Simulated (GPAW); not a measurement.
**TlBr: plasmons and their dispersion**

What would EELS show for TlBr at finite q?

Method: DFT, LDA, plane-wave PAW (GPAW data sets), scalar-relativistic, RPA, finite momentum transfer, in GPAW 26.7.0.

## (1) Starting point

Symmetry: Pm-3m, No. 221, cubic system. Conventional cell: a = 3.980 Å, b = 3.980 Å, c = 3.980 Å, α = 90.00°, β = 90.00°, γ = 90.00°. Nearest to Tl lie 8 Br at 3.45 Å. Nearest to Br lie 8 Tl at 3.45 Å. Farther neighbours and most contacts between anions are not listed.

## (2) Ground state

First the ground state: is it a metal or has it a gap?

This step: DFT, LDA, plane-wave PAW (GPAW data sets), scalar-relativistic, ground state (GPAW 26.7.0).

Input file gs.py:

```python
from ase import Atoms
from ase.dft.bandgap import bandgap
from gpaw import GPAW, PW, FermiDirac

atoms = Atoms(['Tl', 'Br'],
              cell=[[3.980000000000, 0.000000000000, 0.000000000000],
                    [0.000000000000, 3.980000000000, 0.000000000000],
                    [0.000000000000, 0.000000000000, 3.980000000000]],
              scaled_positions=[[0.000000000000, 0.000000000000, 0.000000000000],
                                [0.500000000000, 0.500000000000, 0.500000000000]],
              pbc=[True, True, True])
atoms.calc = GPAW(mode=PW(450), xc='LDA', kpts={'size': (6, 6, 6), 'gamma': True},
                  occupations=FermiDirac(0.05), maxiter=150, txt='gs.txt')
print('energy (eV)', atoms.get_potential_energy())
print('Fermi level (eV)', atoms.calc.get_fermi_level())
print('valence electrons', atoms.calc.get_number_of_electrons())
print('gap (eV)', bandgap(atoms.calc, output=None)[0])
print('direct gap (eV)', bandgap(atoms.calc, direct=True, output=None)[0])
atoms.calc.write('gs.gpw')
```

Started as:

```sh
$ OMP_NUM_THREADS=1 python gs.py
```

Numbers of over 12 decimals in the logs are rounded to 6 here.

Output:

```text
__  _  _
 | _ |_)|_||  |
 |__||  | ||/\| - 26.7.0

Versions:
  Python: 3.12.14
  ASE:    3.29.0
  Numpy:  2.5.5
  Scipy:  1.18.1
  Libxc:  7.0.0

Input parameters:
  mode=PW(ecut=450.000000),
  kpts=MonkhorstPack(size=(6, 6, 6), gamma=True),
  maxiter=150,
  occupations=Occupations(name='fermi-dirac', width=0.05, fixmagmom=False),
  xc=XC(name='LDA')

Diagonalizing LCAO Hamiltonian
Converting LCAO to pw mode
[...]
|          2 |        -7.227 |     2.000 |
|          3 |        -7.050 |     2.000 |
[...]
|         11 |         9.844 |     0.000 |
|         12 |         9.844 |     0.000 |

Gap: 1.627 eV
Transition (v -> c):
  (s=0, k=10, n=9, [0.50, 0.00, 0.00]) -> (s=0, k=10, n=10, [0.50, 0.00, 0.00])
No difference between direct/indirect transitions

--- standard output ---
energy (eV) -6.724197
Fermi level (eV) 3.623550
valence electrons 20.0
gap (eV) 1.627456
direct gap (eV) 1.627456
[key lines of the parts left out:]
Converged in 8 steps
Free energy:      -6.724197
dipole moment: (-16.544545, -16.544545, -16.544545)  # |e|*Ang
```

Wall time 3.9 s (1 thread of Arm Neoverse V2, shared host); peak memory 0.14 GiB.

This step gave:

```
energy                 : -6.724 eV
Fermi energy           : 3.624 eV
gap on the k-mesh      : 1.627 eV
direct gap on the mesh : 1.627 eV
electrons              : 20
```

There is a gap, 1.63 eV on this mesh (points off the mesh can give less).

## (3) Bands for the response

The response needs many more empty bands than the density does.

This step: DFT, LDA, plane-wave PAW (GPAW data sets), scalar-relativistic, bands at fixed density (GPAW 26.7.0).

Input file nscf.py:

```python
from ase.dft.bandgap import bandgap
from gpaw import GPAW, FermiDirac

calc = GPAW('gs.gpw').fixed_density(kpts={'size': (10, 10, 10), 'gamma': True}, nbands=48, convergence={'bands': 42},
                                    occupations=FermiDirac(0.001), txt='nscf.txt')
print('gap (eV)', bandgap(calc, output=None)[0])
print('direct gap (eV)', bandgap(calc, direct=True, output=None)[0])
print('top band over the Fermi level (eV)', min(calc.get_eigenvalues(kpt=k)[41] for k in range(len(calc.get_ibz_k_points()))) - calc.get_fermi_level())
calc.write('full.gpw', mode='all')
```

Started as:

```sh
$ OMP_NUM_THREADS=1 python nscf.py
```

Output:

```text
Diagonalizing LCAO Hamiltonian
Converting LCAO to pw mode
convergence criteria:
- Maximum integral of absolute [eigenst]ate change: 4e-08 eV^2 / valence electron
maximum number of iterations: 150

SCF iterations
|iter     |      energy | eigst |  dens |
|iter:   1||             | +3.64 |       |
|iter:   2||             | +2.28 |       |
|iter:   3||             | +1.32 |       |
[...]
|iter:  13||             | -6.98 |       |
|iter:  14||             | -7.36 |       |
|iter:  15||             | -7.84c|       |
SCF steps: 15
  __  _  _
 | _ |_)|_||  |
 |__||  | ||/\| - 26.7.0

Versions:
  Python: 3.12.14
  ASE:    3.29.0
  Numpy:  2.5.5
  Scipy:  1.18.1
  Libxc:  7.0.0

Input parameters:
  mode=PW(ecut=450.000000),
  convergence={'bands': 42},
  gpts=array([20, 20, 20]),
  kpts=MonkhorstPack(size=(10, 10, 10), gamma=True),
  maxiter=150,
  nbands=48,
  occupations=Occupations(name='fermi-dirac', width=0.001, fixmagmom=False),
  parallel={},
  xc=XC(name='LDA')

--- standard output ---
gap (eV) 1.627456
direct gap (eV) 1.627456
top band over the Fermi level (eV) 30.891001
```

Elapsed: 57 s, on 1 thread; peak memory 0.21 GiB.

## (4) Loss at finite momentum

At finite momentum transfer the loss function −Im 1/ε shows plasmons and single-particle transitions.

This step: DFT, LDA, plane-wave PAW (GPAW data sets), scalar-relativistic, RPA, finite momentum transfer (GPAW 26.7.0).

Input file eels.py:

```python
import numpy as np
from gpaw.response.df import DielectricFunction

df = DielectricFunction('full.gpw', frequencies={'type': 'nonlinear', 'domega0': 0.03, 'omega2': 8},
                        ecut=80,
                        eta=0.1,
                        nbands=42,
                        txt='df.txt')
for i, q_c in enumerate([[0.1000000000, 0.1000000000, 0.1000000000], [0.2000000000, 0.2000000000, 0.2000000000], [0.3000000000, 0.3000000000, 0.3000000000], [0.5000000000, 0.5000000000, 0.5000000000], [0.8000000000, 0.8000000000, 0.8000000000], [1.0000000000, 1.0000000000, 1.0000000000]]):
    df.get_eels_spectrum(xc='RPA', q_c=np.array(q_c), filename=f'eels_{i}.csv')
```

Started as:

```sh
$ OMP_NUM_THREADS=1 python eels.py
```

Output:

```text
Using integrator: PointIntegrator
NonLinearFrequencyDescriptor(from 0.000 to 49.845 eV, 465 points)
Nonperiodic BCs:  [False False False]
Using integrator: PointIntegrator
NonLinearFrequencyDescriptor(from 0.000 to 49.845 eV, 465 points)
Nonperiodic BCs:  [False False False]

Calculating chi0 body with:
    Ground state adapter containing:
    Number of spins: 1
    Number of kpoints: 1000
    Number of irreducible kpoints: 56
    Number of completely occupied states: 10
    Number of partially occupied states: 10

    Linear response parametrization:
    q_c: [0.1, 0.1, 0.1]
    Number of frequency points: 465
    Planewave cutoff: 80.0
    Number of bands: 42
    Number of planewaves: 93
    Broadening (eta): 0.1

Integrating chi0 body.

Symmetries of q_c:
    Direct symmetries (Uq -> q): 6
    Indirect symmetries (TUq -> q): 0
In total 6 allowed symmetries.

220 groups of equivalent kpoints. 78.0% reduction.

Integral kind: spectral function
```

Run time: 45 s. Hardware: 1 thread; peak memory 0.45 GiB.

Read-outs, printed or worked out from the files:

- centre of weight of the strongest loss peak in the window: 17.24 eV

The loss function −Im 1/ε(q,E) has structure finer than the step of the table below, so its rows give means over 2 eV, whole bins alone (the curve runs from 0 to 29.9 eV). Peaks (eV: height): q = 0.27 Å⁻¹ 8.1: 0.821, 17.1: 1.90; q = 0.55 Å⁻¹ 8.2: 0.571, 10.7: 0.619, 17.2: 1.64, 19.3: 1.16; q = 0.82 Å⁻¹ 9.0: 0.469, 19.3: 1.24; q = 1.37 Å⁻¹ 21.1: 0.757, 23.2: 0.814, 25.9: 0.714, 26.9: 0.715; q = 2.19 Å⁻¹ 8.8: 0.129, 16.1: 0.250, 27.1: 0.355.

The momentum lies along (0.58, 0.58, 0.58). The loss function −Im 1/ε(q,E) by energy loss; means over each step:

| energy loss (eV) | q = 0.27 Å⁻¹ | q = 0.55 Å⁻¹ | q = 0.82 Å⁻¹ | q = 1.37 Å⁻¹ | q = 2.19 Å⁻¹ |
| --- | --- | --- | --- | --- | --- |
| 2 | 0.00799 | 0.00371 | 0.00358 | 0.00216 | 0.00145 |
| 4 | 0.0684 | 0.0615 | 0.0567 | 0.0548 | 0.0138 |
| 6 | 0.180 | 0.160 | 0.151 | 0.113 | 0.0374 |
| 8 | 0.468 | 0.400 | 0.304 | 0.211 | 0.0845 |
| 10 | 0.578 | 0.449 | 0.349 | 0.229 | 0.0819 |
| 12 | 0.663 | 0.444 | 0.332 | 0.249 | 0.0909 |
| 14 | 0.735 | 0.665 | 0.453 | 0.300 | 0.151 |
| 16 | 0.908 | 0.815 | 0.614 | 0.369 | 0.203 |
| 18 | 1.20 | 1.20 | 1.06 | 0.439 | 0.210 |
| 20 | 0.763 | 0.910 | 1.03 | 0.588 | 0.228 |
| 22 | 0.583 | 0.590 | 0.678 | 0.670 | 0.270 |
| 24 | 0.629 | 0.590 | 0.609 | 0.700 | 0.316 |
| 26 | 0.573 | 0.565 | 0.558 | 0.652 | 0.318 |
| 28 | 0.452 | 0.465 | 0.464 | 0.600 | 0.317 |

## (5) Loss with ALDA

The adiabatic LDA kernel adds short-range exchange and correlation to the response; in crystals it binds no excitons.

This step: DFT, LDA, plane-wave PAW (GPAW data sets), scalar-relativistic, linear-response TDDFT with the ALDA kernel, finite momentum transfer (GPAW 26.7.0).

Input file eels.py:

```python
import numpy as np
from gpaw.response.df import DielectricFunction

df = DielectricFunction('full.gpw', frequencies={'type': 'nonlinear', 'domega0': 0.03, 'omega2': 8},
                        ecut=80,
                        eta=0.1,
                        nbands=42,
                        txt='df.txt')
for i, q_c in enumerate([[0.0000000000, 0.0000000000, 0.2000000000], [0.0000000000, 0.0000000000, 0.5000000000]]):
    df.get_eels_spectrum(xc='ALDA', q_c=np.array(q_c), filename=f'eels_{i}.csv')
```

Started as:

```sh
$ OMP_NUM_THREADS=1 python eels.py
```

Output:

```text
Using integrator: PointIntegrator
NonLinearFrequencyDescriptor(from 0.000 to 49.845 eV, 465 points)
Nonperiodic BCs:  [False False False]
Using integrator: PointIntegrator
NonLinearFrequencyDescriptor(from 0.000 to 49.845 eV, 465 points)
Nonperiodic BCs:  [False False False]

Calculating chi0 body with:
    Ground state adapter containing:
    Number of spins: 1
    Number of kpoints: 1000
    Number of irreducible kpoints: 56
    Number of completely occupied states: 10
    Number of partially occupied states: 10

    Linear response parametrization:
    q_c: [0.0, 0.0, 0.2]
    Number of frequency points: 465
    Planewave cutoff: 80.0
    Number of bands: 42
    Number of planewaves: 98
    Broadening (eta): 0.1

Integrating chi0 body.

Symmetries of q_c:
    Direct symmetries (Uq -> q): 8
    Indirect symmetries (TUq -> q): 0
In total 8 allowed symmetries.

210 groups of equivalent kpoints. 79.0% reduction.

Integral kind: spectral function
```

Elapsed: 23 s, on 1 thread; peak memory 1.3 GiB.

This step gave:

| Property | Result |
| --- | --- |
| centre of weight of the strongest loss peak in the window | 17.11 eV |

The loss function −Im 1/ε(q,E) has structure finer than the step of the table below, so its rows give means over 1 eV, whole bins alone (the curve runs from 0 to 29.9 eV). Peaks (eV: height): q = 0.32 Å⁻¹ 8.1: 0.674, 11.9: 0.801, 17.0: 2.03; q = 0.79 Å⁻¹ 8.8: 0.873, 11.3: 0.494, 17.2: 1.47, 21.6: 1.04.

The momentum lies along (0.00, 0.00, 1.00). Table of loss function −Im 1/ε(q,E) by energy loss; means over each step:

```
energy loss (eV)  q = 0.32 Å⁻¹  q = 0.79 Å⁻¹
               1       0.00141       0.00109
               2       0.00661       0.00259
               3        0.0269       0.00955
               4        0.0603        0.0501
               5         0.123         0.101
               6         0.203         0.228
               7         0.268         0.328
               8         0.590         0.424
               9         0.476         0.584
              10         0.489         0.316
              11         0.603         0.427
              12         0.711         0.348
              13         0.588         0.449
              14         0.747         0.574
              15         0.826         0.690
              16         0.850         0.705
              17          1.74          1.28
              18          1.10          1.03
              19         0.933         0.876
              20         0.764         0.771
              21         0.751         0.914
              22         0.686         0.954
              23         0.676         0.902
              24         0.705         0.770
              25         0.680         0.687
              26         0.604         0.632
              27         0.561         0.615
              28         0.428         0.485
              29         0.411         0.413
```

## (6) Outcome

* centre of weight of the strongest loss peak in the window (loss at finite momentum, q = 0.27 per Å): 17.2 eV
* centre of weight of the strongest loss peak in the window (loss with ALDA, q = 0.32 per Å): 17.1 eV

**Reading.** At q = 0.27 Å⁻¹ the loss function has distinct maxima near 8.1 eV, 10.7 eV, 14.8 eV and 17.1 eV. Loss at finite momentum: the centre of weight of the main loss peak, taken over the points above half height, moves from 17.2 eV at q = 0.27 Å⁻¹ to 19.0 eV at 0.82 Å⁻¹. Heights and fine structure depend on the k-mesh and the broadening typed. Spin-orbit coupling is left out although heavy atoms are present. The window ends at 30 eV, and stronger loss can lie above it. Excitons are missing, and the LDA gap shifts the onset of loss.

[Machine, clock and banner lines and Python warnings are left out of the logs.]

[Logs are printed without paths, hosts, clocks, repeated set-up lines and the standing remarks that a program may print on its own settings, such as how far it seeks lower states.]

[Hosts, paths, dates, database ids (printed as entryN), source tags and the programs' standing remarks are cut or masked in the printed files.]
